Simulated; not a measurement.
# H_i (bond centre, by Br) in LiBr (Fm-3m), charge +1, part 2 of 2

How does the lattice of LiBr (Fm-3m) respond to H_i (bond centre, by Br) at charge +1, and which states lie at the filling edge? The model is a cell of 54 host atoms with 1 H put in.

Plane-wave PAW DFT, LDA; relaxation and single points of a defect supercell at fixed charge in a uniform background.

So far. Step 2 (Relaxation, LDA): Among the atoms that came to bonding distance: Br12–H55 1.69 Å (from 2.97).

## 3. Levels and charges at this geometry

Level of this step: plane-wave PAW DFT, LDA; single point of a charged defect supercell on the structure relaxed with LDA.

The relaxed structure is kept and the sampling changed to a 2×2×2 shifted mesh. This run also reports how far each state near the gap is spread.

The sampling is now a 2×2×2 shifted mesh.

File qp1.point/input.yaml:

```yaml
crystal:
  checkpoint: "../qp1.relax_smeared.run"
  host: checkpoint
total_charge: 1
basis:
  ecutwfc: 420
  xc_grid: 2
hamiltonian:
  xc: lda
kpoints:
  mp_grid: { grid: [2, 2, 2], shift: [0.5, 0.5, 0.5] }
scf:
  occupations: { method: fermi_dirac, width: 0.01 }
  max_iter: 60
output:
  forces: true
  eigenvalues: true
  charged_corrections:
    epsilon: 3.56
    static_epsilon: 12.63
    defect_position: [0.416667, 0.583333, 0.583333]
  eigenstates: { localisation: true }
  populations: true
  band_densities: [{ bands: [v1, v1] }, { bands: [c1, c1] }]
  write_density: true
  write_potential: true
  volumetric_format: npy
  elf: true
checkpoint:
  write: "../qp1.point.run"
  compress: false
  write_wavefunctions: false
  write_every: 100000
```

The run is started by

```bash
$ dft run input.yaml --threads 4 --pin off --max-ram 7536MiB --backend cpu --events-out ev --progress --plain --runs-dir out
```

Numbers of over 12 decimals in the logs are rounded to 6 here.

What it wrote:

```text
[...]
crystal.checkpoint: the structure is that of <dir>, a `relax` run, at its step 12: its result, under lda at a charge of 1 e; 55 atoms read, 0 with a starting moment; no density is read with it (checkpoint.read); crystal.structure_sha256 for this input is
[...]
Crystal: 55 atoms, lattice volume = 1010.775 Å³
Basis set: ecut = 420 eV, 19795 PW (Γ), exchange–correlation on 160×160×160 points (8 copies of the dense FFT grid, shifted against one another)
Bands: 190, of which v1, the nominal top of the filled ones, is band 135 counted from 1 (134 counted from 0)
Symmetry: 1 space group operations
[...]
k-points: 4 of 8 (time reversal used)
[...]
SCF iter   1: F=—  HF=-78283.422445 eV  |F-HF|=—  |Δ(HF+E_count)|=         —  Δρ=4.75e-3  dr2=1.58e-1  ethr=1.77e-3  ⟨swp⟩=9.0  Hψ=4198  notcnv=0  defer=113
[...]
SCF iter   7: F=-78283.283253 eV  HF=-78283.283253 eV  |F-HF|=1.69e-8  |Δ(HF+E_count)|=   2.77e-7  Δρ=1.46e-6  dr2=3.46e-8  ethr=3.70e-11  ⟨swp⟩=23.8  Hψ=7909  notcnv=0
SCF 1 converged in 7 iterations: F = -78283.283253 eV  dr2 = 3.46e-8
[...]
SCF converged after 7 iterations
Free energy (F): -78283.283253 eV
[...]
Internal energy: -78283.283253 eV  (E = F + TS)
E sigma→0 (E₀):  -78283.283253 eV
Fermi energy:    4.973772 eV
[...]
--- Forces (eV/Å), atoms counted from 1 ---
  atom   1  Li     0.00116600    -0.00048351    -0.00095968
  atom   2  Br    -0.01017876     0.02334652    -0.00868132
  [... 9 atoms left out ...]
  atom  12  Br     0.15178254     0.00004976    -0.14968021
  [... 3 atoms left out ...]
  atom  16  Br    -0.00920111    -0.00358999    -0.00819614
  [... 11 atoms left out ...]
  atom  28  Br    -0.15276802    -0.00082946     0.15306695
  [... 1 atom left out ...]
  atom  30  Br    -0.00949235     0.00147782    -0.01021962
  [... 2 atoms left out ...]
  atom  33  Li     0.00029344     0.00774878    -0.00127383
  atom  34  Br     0.00745849    -0.00028419    -0.00765769
  atom  35  Li    -0.00559074     0.00196742    -0.00631553
  [... 11 atoms left out ...]
  atom  47  Li     0.00217073    -0.00758127    -0.00185581
  [... 3 atoms left out ...]
  atom  51  Li     0.00355931    -0.00006064    -0.01888370
  [... 3 atoms left out ...]
  atom  55  H     -0.00047379     0.00014386    -0.00183203
  max |Σ_I F_I| component: 3.62e-7 eV/Å
--- Charged-cell corrections in eV (Makov–Payne, q = +1.000 e, ε = 3.560 of the electrons, 12.630 with the ions) ---
[...]
E_corr1          = +0.582049  (monopole, q²α_M/2εL)
  F Makov-Payne    = n/a  (the rows are of the electrons' constant alone; dft place-levels tells what screens the charge)
[...]
--- Band table (eV) ---
[...]
[... further k-points left out ...]
--- Löwdin populations: 55 sites ---
  site symbol       q [e]
     0     Li      2.3882
     1     Br      7.5250
  [... 9 atoms left out ...]
    11     Br      7.2413
  [... 3 atoms left out ...]
    15     Br      7.5276
  [... 11 atoms left out ...]
    27     Br      7.2429
  [... 1 atom left out ...]
    29     Br      7.5277
  [... 2 atoms left out ...]
    32     Li      2.3901
    33     Br      7.5235
    34     Li      2.3825
  [... 11 atoms left out ...]
    46     Li      2.3901
  [... 3 atoms left out ...]
    50     Li      2.3851
  [... 3 atoms left out ...]
    54      H      0.8935
  spilling = 0.007665 (of n_electrons = 270.000000)
--- Band densities, each state counted as filled ---
  window                                       electrons  max residual (eV)  cut levels
  bands: [v1, v1]                               2.000000             2.9e-9           0
  bands: [c1, c1]                               2.000000             3.0e-4           0
```

Run time: 1.8 min. Hardware: 4 threads of Arm Neoverse N1, shared host; peak memory 3.4 GiB; 7.1 min of CPU time.

Under LDA at a 2×2×2 shifted mesh the largest force component on this structure is 0.15 eV/Å, so it isn't at rest in these settings.

From eigenstates.tsv, first k-point; energies on the run's zero. The participation number counts the atoms that a state is spread over, of 55; bands count from 0.

```tsv
spin	band	energy (eV)	occupation	participation	largest share on	share
both	129	2.581	2.00	23.0	Br4	0.10
both	130	2.616	2.00	23.3	Br16	0.06
both	131	2.625	2.00	29.4	Br44	0.08
both	132	2.629	2.00	26.8	Br10	0.06
both	133	2.746	2.00	29.8	Br20	0.05
both	134	2.775	2.00	29.5	Br36	0.04
both	135	7.166	0.00	7.9	H55	0.22
both	136	8.302	0.00	49.7	Li23	0.03
both	137	8.412	0.00	52.7	Li17	0.02
both	138	8.725	0.00	46.9	H55	0.05
both	139	8.766	0.00	51.2	Li23	0.04
```

Under LDA at the first k-point of a 2×2×2 shifted mesh, the highest filled state is spread over 29 of 55 atoms, and the lowest empty one, 4.39 eV above it, is spread over 8 of 55 atoms.

Valence electrons by atom (Löwdin), nearest atoms first, with the excess over far atoms of the same element, which can also hold differences between inequivalent host sites (the log counts sites from 0):

```tsv
atom	distance from the centre (Å)	electrons	excess
Br28	1.20	7.243	-0.283
H55	1.31	0.894	-
Li35	1.63	2.383	-0.003
Br12	2.77	7.241	-0.284
Br30	2.96	7.528	0.002
Br16	2.97	7.528	0.002
Br34	3.05	7.523	-0.002
Li47	3.05	2.390	0.004
```

Smooth density of the highest filled band in the ac plane at fractional y = 0.583, through the centre.

Values in units of 1e-2 Å⁻³, 13 rows by 16 columns, each cell a mean:
```
0.0 0.0 0.0 0.0 0.0 0.0 0.1 0.0 0.0 0.0 0.0 0.1 0.1 0.0 0.0 0.0
0.0 0.1 0.1 0.0 0.0 0.1 0.7 0.6 0.1 0.0 0.0 0.4 0.9 0.3 0.0 0.0
0.0 0.3 0.5 0.1 0.0 0.1 0.6 1.7 0.9 0.1 0.0 0.3 1.4 1.4 0.3 0.0
0.0 0.1 0.3 0.3 0.1 0.0 0.1 0.5 0.7 0.3 0.0 0.1 0.3 0.7 0.4 0.1
0.0 0.0 0.0 0.0 0.0 0.0 0.0 0.0 0.1 0.1 0.0 0.0 0.0 0.0 0.1 0.0
0.2 0.4 0.2 0.0 0.0 0.1 0.2 0.1 0.0 0.0 0.1 0.4 0.4 0.1 0.0 0.0
0.2 1.0 1.2 0.3 0.0 0.0 0.4 0.5 0.1 0.0 0.0 0.5 1.6 0.9 0.1 0.0
0.0 0.3 1.0 0.7 0.1 0.0 0.1 0.3 0.2 0.0 0.0 0.1 0.8 1.2 0.4 0.1
0.0 0.0 0.1 0.1 0.1 0.0 0.0 0.0 0.0 0.0 0.0 0.0 0.1 0.2 0.1 0.0
0.1 0.2 0.0 0.0 0.0 0.1 0.2 0.1 0.0 0.0 0.0 0.1 0.1 0.0 0.0 0.0
0.3 1.1 0.7 0.1 0.0 0.1 0.8 1.2 0.3 0.0 0.0 0.4 0.9 0.3 0.0 0.0
0.1 0.8 1.7 0.8 0.1 0.0 0.4 1.4 1.2 0.3 0.0 0.3 1.3 1.2 0.2 0.0
0.0 0.1 0.4 0.4 0.1 0.0 0.0 0.2 0.4 0.2 0.0 0.0 0.2 0.3 0.2 0.0
```
Columns run along a (11.3 Å), rows up along c (11.3 Å).

Smooth density of the lowest empty band in the ac plane at fractional y = 0.583, through the centre.

Ten steps, logarithmic in the rise over the least value, from '_' (0.000 Å⁻³) to '@' (0.089 Å⁻³), each cell a mean:
```
##%%##**++--..________________________________________::--++**##
%%%%%%##++--..________________________________________..--++**##
##%%%%##**::______________________________________..____::==++**
**####**==--==--..________________________________....____::==++
====----++##%%**--________________________......____....____::--
..__..==##@@@@##==__::::..________________..........__....______
____..==**%%##++--++**++--::________________........____________
____..::====----##%%%%##++--..________________......____________
______....__..==##@@@@%%**--____________________________________
____________..--**%%%%##==::----..______________________________
______________..--====--++##%%**==____________________....______
____________________..==##@@@@##==..::::::..____..____........__
____________________::==**%%%%++--==++++==--..__....____......__
____________________..::==++==--**##%%##**++==::__....__________
______________________....__..==**%%%%%%%%##++--..______________
____________________________::==**##%%%%%%##**==::..____________
____________________________..--++**######****==--..____________
________......________________..--==++++++++++==--..____________
________........__________________::----==----------..__________
____..____......____________......____......::--====--::________
______....____________________......__________::--======::..____
::..____....__________........__________________::--====----::::
++==--::________________........__________________..::------==++
******==--..______________........____________________::--==++**
```
Columns run along a (11.3 Å), rows up along c (11.3 Å).

Electrostatic potential energy in the ac plane at fractional y = 0.583, through the centre. With pseudopotentials it is smooth inside the atoms' cores, unlike the true potential.

Ten even steps from '0' (-20 eV) to '9' (9 eV), each cell a mean:
```
98889999999888899999998889999999
99899999999988899999999889999999
99888999999987789999999877899999
99754589999985125899999852379999
99850037999986001689999851027999
88873015889988622588888886336888
78888667888888887788877888888888
77889988888888999999887789999998
88889999988888999999998889999999
99889999998888899999999889999999
98878899999875578999999877899999
98742589999872026899999731479999
99740158999985003799999730037999
88875357888888655789888874237888
77888888888788888899888888778888
76789999998778999999987889999998
88889999999888999999998889999999
99889999999988899999999889999999
98878999999987789999999877899999
98632589999986226899999741379999
98720058999987201689999840037999
88863147888888743688888875237888
88888778887778888888877888878888
88889999998778899999887789999998
```
Columns run along a (11.3 Å; values clipped at the 3rd and 97th percentile), rows up along c (11.3 Å).

From the caveats of place-levels on the LDA run of this state at a 2×2×2 shifted mesh, each cut to its opening words:

- charge +1: it parts from the run at its places by a charge that spreads by about 2.8 Å along one vector (1.6 Å or more is wide), by its potential at epsilon 3.56, taken [...]
- charge +1: its alignment with the host at atomic sites is doubtful: the cell is too small to show whether the defect's potential has decayed: take a larger one
- charge +1: the far atoms show a dipole or second moment of the defect's charge, for which the correction takes or leaves out 0.112 eV: further moments aren't read, and [...]

## 4. Summary of results

```json
{
  "charge": "+1",
  "total moment": "none, the run has no spin polarisation",
  "energy gained in the first finished relaxation of this state as set up": "2.66 eV, from the start as set up",
  "largest displacement from the places given at the start": "1.30 Å",
  "neighbours of H55": "Br 1.69, Br 1.69, Li 2.27, Li 2.27, Br 3.25, Br 3.25, Br 3.25, Br 3.25 Å",
  "highest filled state at the first k-point": "spread over 29 of 55 atoms",
  "lowest empty state at the first k-point": "4.39 eV above it, spread over 8 of 55 atoms"
}
```

**Reading.** At charge +1 the cell relaxes by 2.66 eV from its start (a figure that depends in part on that start) in its first finished relaxation; after the last one (LDA) atoms stand up to 1.30 Å from the places given at the start; at the first k-point the highest filled state is spread over 29 of 55 atoms and the lowest empty one lies 4.39 eV above it. place-levels (LDA) holds charge +1 at 0 μB. The energy fell by 2.661 eV from the randomly displaced start; against the sites as typed, H55 ends farthest off, by 1.30 Å, once the mean shift is taken out. H55 ends 1.31 Å from where it was put, so the defect's name tells the start alone. Against a neutral run at the same places, place-levels reads the difference in charge as wide (2.85 Å where it is widest against the cell, wide from 1.59 Å); the carrier so read can be that of either run. Limits: LDA makes the gap too small and tends to spread out bound carriers; force components of up to 0.15 eV/Å remain in a run at the final settings.

[Logs are printed without paths, hosts, clocks, repeated set-up lines and the standing remarks that a program may print on its own settings, such as how far it seeks lower states.]

[Hosts, paths, dates, database ids (printed as entryN), source tags and the programs' standing remarks are cut or masked in the printed files.]

[A defect's name tells the site on which it was built; relaxed atoms can leave that site.]

[For some hosts the program warned that the k-mesh of the response run may be too coarse for force constants and the static dielectric constant; such warnings are not shown here.]
